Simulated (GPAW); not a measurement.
The Se K edge of atom 1 in MgSe (Fm-3m), with 6 Mg at 2.73 Å (octahedral, site symmetry m-3m), was computed in 2 ways: full core hole (charged cell) and no core hole. Program and functional: GPAW, revPBE, Gaussian full width 2.33 eV up to 4 eV, rising linearly to 3.5 eV at 25 eV; cells of 2 and 8 atoms (the run without a hole in the smaller).

Each run is counted from its own lowest empty level or Fermi level and scaled to a mean of 1 over its first 20 eV.

| E (eV) | run 1 | run 2 |
| --- | --- | --- |
| -2.0 | 0.00 | 0.00 |
| -1.0 | 0.01 | 0.01 |
| 0.0 | 0.08 | 0.04 |
| 1.0 | 0.27 | 0.17 |
| 2.0 | 0.59 | 0.45 |
| 3.0 | 0.89 | 0.77 |
| 4.0 | 1.15 | 0.98 |
| 5.0 | 1.46 | 1.09 |
| 6.0 | 1.73 | 1.42 |
| 7.0 | 1.77 | 1.78 |
| 8.0 | 1.49 | 1.60 |
| 9.0 | 1.14 | 1.31 |
| 10.0 | 0.89 | 1.22 |
| 11.0 | 0.73 | 1.08 |
| 12.0 | 0.65 | 0.87 |
| 13.0 | 0.68 | 0.71 |
| 14.0 | 0.86 | 0.63 |
| 15.0 | 1.09 | 0.77 |
| 16.0 | 1.16 | 1.13 |
| 17.0 | 1.07 | 1.37 |
| 18.0 | 0.96 | 1.23 |
| 19.0 | 0.86 | 0.91 |
| 20.0 | 0.76 | 0.71 |
| 21.0 | 0.73 | 0.71 |
| 22.0 | 0.74 | 0.79 |
| 23.0 | 0.73 | 0.82 |
| 24.0 | 0.72 | 0.74 |
| 25.0 | 0.75 | 0.63 |
| 26.0 | 0.80 | 0.60 |
| 27.0 | 0.83 | 0.68 |
| 28.0 | 0.86 | 0.83 |
| 29.0 | 0.90 | 0.94 |

The database entry behind the starting cell differs from later determinations by our own check (0.1 to 0.3 % short, probably kX units), so it need not match the best structure at ambient conditions.

Which run is which?

Run 1: full core hole (charged cell) (area from −2 to 6 eV 5.3, main maxima 6.6 eV (1.79) and 15.8 eV (1.17)). Run 2: no core hole (area from −2 to 6 eV 4.2, main maxima 7.2 eV (1.78), 17.2 eV (1.37), 22.8 eV (0.82) and 29.6 eV (0.96)). With each curve scaled to its own mean, the area from −2 to 6 eV with the hole is 5.3 against 4.2, and the centre of weight from −1 to 20 eV moves by -0.5 eV: the hole pulls the absorber's empty states down.

Run times and hardware (GPAW, revPBE, MgSe, cutoff 430 eV), all on 4 MPI ranks of Intel Xeon Platinum 8488C (Sapphire Rapids), shared host:

| run | atoms | k-mesh | spectrum's k-mesh | empty bands | core hole | wall time |
| --- | --- | --- | --- | --- | --- | --- |
| SCF | 2 | 8×8×8 | – | – | – | 5.2 s |
| core-level spectrum | 2 | 8×8×8 | 6×6×6 | 27 | – | 8.8 s |
| core-level spectrum | 8 | 4×4×4 | 4×4×4 | 99 | FCH | 24 s |

[Hosts, paths, dates, database ids (printed as entryN), source tags and the programs' standing remarks are cut or masked in the printed files.]

[Lists of maxima count a maximum above −3 eV only where it reaches 4 % of the highest in the window and stands out from its surroundings by 2 % of it (1.5 % where it reaches 55 %); shoulders and weaker maxima are passed over, and of the rest the first, up to two pre-edge ones and the few strongest are named.]
